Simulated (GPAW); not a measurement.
# Te2Pt (Moncheite): optical spectrum from first principles, part 2 of 2

Aim: the dielectric function of Te2Pt (Moncheite), and the optical constants that follow from it. The cell comes from an older database entry, whose edges can differ from later determinations, mostly by under a per cent.

GPAW 26.7.0; DFT, PBE, plane-wave PAW (GPAW data sets), scalar-relativistic, RPA, optical limit.

So far. Step 2 (Ground state): There are states at the Fermi level within the smearing, so the occupations stay smeared and the carriers get a Drude term.

The database entry behind the starting cell differs from later determinations by our own check (about 0.4 % short, ideal inner coordinate), so it need not match the best structure at ambient conditions.

**4. Dielectric function, RPA (continued)**

Some rows of df_x.csv (energy; Re and Im without local fields; Re and Im with them):

```text
0.000000, 1700.399812, -0.000000, 1698.565125, -0.000000
0.555532, 7.410705, 49.222590, 5.098012, 48.375960
1.143969, 4.781893, 38.853139, 3.355492, 37.276631
1.768324, 2.676288, 30.048155, 2.292812, 28.175560
2.431988, -10.905441, 15.956415, -10.553807, 15.703342
3.138794, -5.158359, 9.035743, -5.062846, 8.892735
3.893091, -0.716522, 6.514505, -0.793637, 6.337611
4.699832, -0.399338, 6.708090, -0.473772, 6.550832
5.564682, 0.273497, 6.767312, 0.161942, 6.537612
6.494155, -1.571457, 6.441658, -1.833972, 6.321103
7.495775, -2.519125, 4.504920, -2.617819, 4.240173
8.578281, -1.479214, 2.861609, -1.550025, 2.538505
9.751884, -0.731479, 3.276055, -0.713567, 2.717872
11.028587, -1.740126, 2.436562, -1.476515, 2.304146
12.422601, -1.137043, 1.720867, -0.939440, 1.447275
13.950874, -0.949886, 1.203980, -0.601036, 1.161151
15.633783, -0.620404, 0.784945, -0.456412, 0.877946
17.496047, -0.375066, 0.525079, -0.251894, 0.606132
19.567954, -0.046276, 0.356879, -0.005551, 0.387575
21.887015, 0.134514, 0.283802, 0.188939, 0.314750
24.500258, 0.287210, 0.180813, 0.324487, 0.212555
```

The Im ε has structure finer than the step of the table below, so its rows give means over 1 eV, whole bins alone (the curve runs from 0.305 to 25.0 eV). Peaks (eV: height): E ∥ x 0.7: 66.9; E ∥ z 0.7: 36.3, 1.1: 21.8, 2.2: 26.3.

Sum at mesh points, not converged in k. Table of Im ε by photon energy; means over each step:

```tsv
photon energy (eV)	E ∥ x	E ∥ z
1	43.4	23.2
2	25.6	20.8
3	10.6	12.5
4	7.06	6.57
5	6.52	6.16
6	6.69	4.64
7	5.64	3.04
8	3.42	2.95
9	2.73	3.14
10	2.88	2.92
11	2.31	2.45
12	1.70	1.83
13	1.36	1.53
14	1.17	1.24
15	1.03	1.17
16	0.838	0.978
17	0.652	0.811
18	0.545	0.631
19	0.431	0.524
20	0.381	0.425
21	0.350	0.375
22	0.314	0.334
23	0.271	0.325
24	0.235	0.319
```

Values under 1 per cm are given as 1; sum at mesh points, not converged in k. Table of absorption coefficient by photon energy:

```tsv
photon energy (eV)	E ∥ x (1/cm)	E ∥ z (1/cm)
1.01	4.2e5	2.6e5
1.99	8.5e5	5.9e5
3.02	8.9e5	8.6e5
3.98	7.3e5	7.0e5
4.98	9.6e5	1.0e6
6.02	1.2e6	1.1e6
6.99	1.5e6	1.0e6
8.03	1.4e6	9.4e5
9.02	1.3e6	1.1e6
10.03	1.5e6	1.4e6
11.03	1.6e6	1.4e6
12.02	1.6e6	1.4e6
13.00	1.5e6	1.4e6
14.04	1.4e6	1.2e6
14.96	1.4e6	1.3e6
16.03	1.4e6	1.3e6
16.96	1.3e6	1.2e6
18.05	1.2e6	1.1e6
18.97	9.7e5	9.9e5
20.06	8.2e5	7.7e5
20.95	7.4e5	7.1e5
22.02	6.6e5	6.2e5
23.01	5.7e5	5.8e5
24.04	4.9e5	5.9e5
```

Sum at mesh points, not converged in k. The reflectivity at normal incidence by photon energy; read off at these points:

```tsv
photon energy (eV)	E ∥ x (%)	E ∥ z (%)
0.8	70.3	63.7
1.0	62.4	47.8
2.0	63.4	52.9
2.4	66.5	58.7
2.9	63.1	57.2
3.0	59.0	53.6
4.0	34.9	34.6
4.3	41.5	34.5
5.0	37.2	40.5
6.0	39.2	37.5
7.0	43.4	34.3
7.8	47.6	22.7
8.0	44.7	21.5
9.0	32.7	21.6
10.0	32.1	28.9
11.0	39.9	29.1
12.0	39.7	30.8
13.0	35.2	28.3
14.0	31.6	24.3
15.0	32.7	23.5
16.0	31.1	22.7
17.0	32.4	24.2
18.0	28.5	22.5
19.0	24.5	19.6
20.0	18.4	14.5
21.0	15.4	11.9
22.0	12.7	8.15
23.0	10.7	6.18
24.0	7.99	5.11
```

The Im ε, E ∥ x has structure finer than the step of the table below, so its rows give means over 0.5 eV, whole bins alone (the curve runs from 0.305 to 25.0 eV). Peaks (eV: height): without local fields 0.72: 68.9; with local fields 0.75: 66.9.

Sum at mesh points, not converged in k. Table of Im ε, E ∥ x by photon energy; means over each step:

```tsv
photon energy (eV)	without local fields	with local fields
1.0	43.8	42.5
1.5	32.3	30.7
2.0	29.3	27.9
2.5	16.8	16.3
3.0	10.5	10.3
3.5	7.53	7.36
4.0	7.17	6.96
4.5	7.18	7.02
5.0	6.75	6.61
5.5	6.46	6.28
6.0	6.97	6.75
6.5	6.60	6.38
7.0	6.30	5.90
7.5	4.75	4.46
8.0	3.62	3.29
8.5	3.18	2.80
9.0	3.14	2.71
9.5	3.33	2.84
10.0	3.50	2.98
10.5	3.02	2.69
11.0	2.51	2.33
11.5	2.17	1.95
12.0	1.92	1.70
12.5	1.72	1.45
13.0	1.63	1.39
13.5	1.29	1.20
14.0	1.21	1.16
14.5	1.11	1.17
15.0	0.932	1.03
15.5	0.814	0.900
16.0	0.780	0.866
16.5	0.654	0.716
17.0	0.593	0.643
17.5	0.532	0.605
18.0	0.482	0.556
18.5	0.407	0.461
19.0	0.390	0.435
19.5	0.364	0.396
20.0	0.367	0.384
20.5	0.338	0.366
21.0	0.317	0.347
21.5	0.307	0.341
22.0	0.279	0.311
22.5	0.261	0.297
23.0	0.231	0.270
23.5	0.215	0.247
24.0	0.204	0.236
24.5	0.185	0.216
```

Sum at mesh points, not converged in k. Loss function −Im 1/ε at q → 0 against energy loss; read off at these points:

```tsv
energy loss (eV)	E ∥ x	E ∥ z
0.50	0.0185	0.0226
1.00	0.0278	0.0562
1.50	0.0338	0.0476
2.00	0.0318	0.0375
2.50	0.0530	0.0603
3.00	0.0741	0.0790
3.50	0.111	0.0980
4.00	0.155	0.184
4.50	0.143	0.135
5.00	0.154	0.157
5.50	0.161	0.185
6.00	0.141	0.203
6.50	0.147	0.203
7.00	0.144	0.291
7.50	0.171	0.394
8.00	0.223	0.343
8.50	0.260	0.332
9.00	0.330	0.329
9.50	0.308	0.268
10.00	0.297	0.320
10.50	0.306	0.366
11.00	0.306	0.384
11.50	0.376	0.399
12.00	0.389	0.467
12.50	0.493	0.604
13.00	0.526	0.569
13.50	0.615	0.649
14.00	0.690	0.781
14.50	0.692	0.776
15.00	0.738	0.753
15.50	0.862	0.992
16.00	0.894	0.973
16.50	1.08	1.04
17.00	1.25	1.20
17.50	1.41	1.30
18.00	1.58	1.53
18.50	2.01	1.76
19.00	2.24	1.91
19.50	2.51	2.10
19.69	2.67	2.22
19.81	2.63	2.27
20.00	2.51	2.17
20.50	2.59	2.11
21.00	2.52	2.07
21.50	2.38	1.84
22.00	2.31	1.61
22.50	2.17	1.42
23.00	2.06	1.31
23.50	1.77	1.20
24.00	1.55	1.14
24.50	1.41	1.07
```

From ε follow the optical constants at some laser and lamp lines:

```tsv
wavelength (nm)	n x	k x	R (%) x	1/α x	n z	k z	R (%) z	1/α z
1550	5.27	5.616	70.3	22 nm	3.81	4.341	63.7	28 nm
800	3.85	3.822	59.6	17 nm	3.86	1.995	44.0	32 nm
532	2.53	4.115	65.6	10 nm	3.15	3.658	58.8	12 nm
450	2.21	3.410	59.7	11 nm	2.61	3.325	56.7	11 nm
365	1.62	2.314	46.9	13 nm	1.77	2.490	49.0	12 nm
248	1.71	1.883	37.2	10 nm	1.52	1.967	40.5	10 nm
193	1.64	2.067	41.7	7.4 nm	1.31	1.769	38.1	8.7 nm
```

A polished face would reflect 60 % of daylight and look light grey (CIE x = 0.312, y = 0.336 under D65).

**5. What came out**

| Quantity | Value |
| --- | --- |
| centre of weight of the strongest loss peak in the window, first axis | 20.8 eV |

What this shows: At this level (PBE, RPA) Te2Pt is a metal. The mesh is too coarse to trust the carriers' weight, the reflectivity or the colour to better than tens of per cent. A polished face would reflect 60 % of daylight and look light grey (CIE x = 0.312, y = 0.336 under D65). The carriers' damping of 0.1 eV is typed, not computed; it shapes the response at the lowest energies. Spin-orbit coupling is left out although heavy atoms are present. In this version of GPAW the matrix elements of the optical limit are incomplete, which can lower ε − 1 by up to a tenth where first-row anions or d states rule, and shift it by more in d metals. GPAW's carrier term has the form −ωp²/(ω + i·rate)², which damps like twice the rate and fails at low energy, so the curves leave the lowest energies out. The sum runs over mesh points 0.15 Å⁻¹ apart with no interpolation, so peaks are partly noise of the mesh, and the Drude plasma energy, a sum over the Fermi surface, isn't converged.

Measured cost of the runs behind these results (GPAW, PBE, Te2Pt, 3 atoms, cutoff 450 eV), all on 1 thread of Arm Neoverse V2, shared host:

| run | k-mesh | local-field cutoff | wall time |
| --- | --- | --- | --- |
| SCF | 7×7×5 | – | 13 s |
| states at fixed density | 12×12×8 | – | 3.7 min |
| dielectric function | 12×12×8 | 50 eV | 33 s |

Each time is that of one step. Some steps read the files of earlier runs, which need not all be listed here.

[Machine, clock and banner lines and Python warnings are left out of the logs.]

[Logs are printed without paths, hosts, clocks, repeated set-up lines and the standing remarks that a program may print on its own settings, such as how far it seeks lower states.]

[Hosts, paths, dates, database ids (printed as entryN), source tags and the programs' standing remarks are cut or masked in the printed files.]
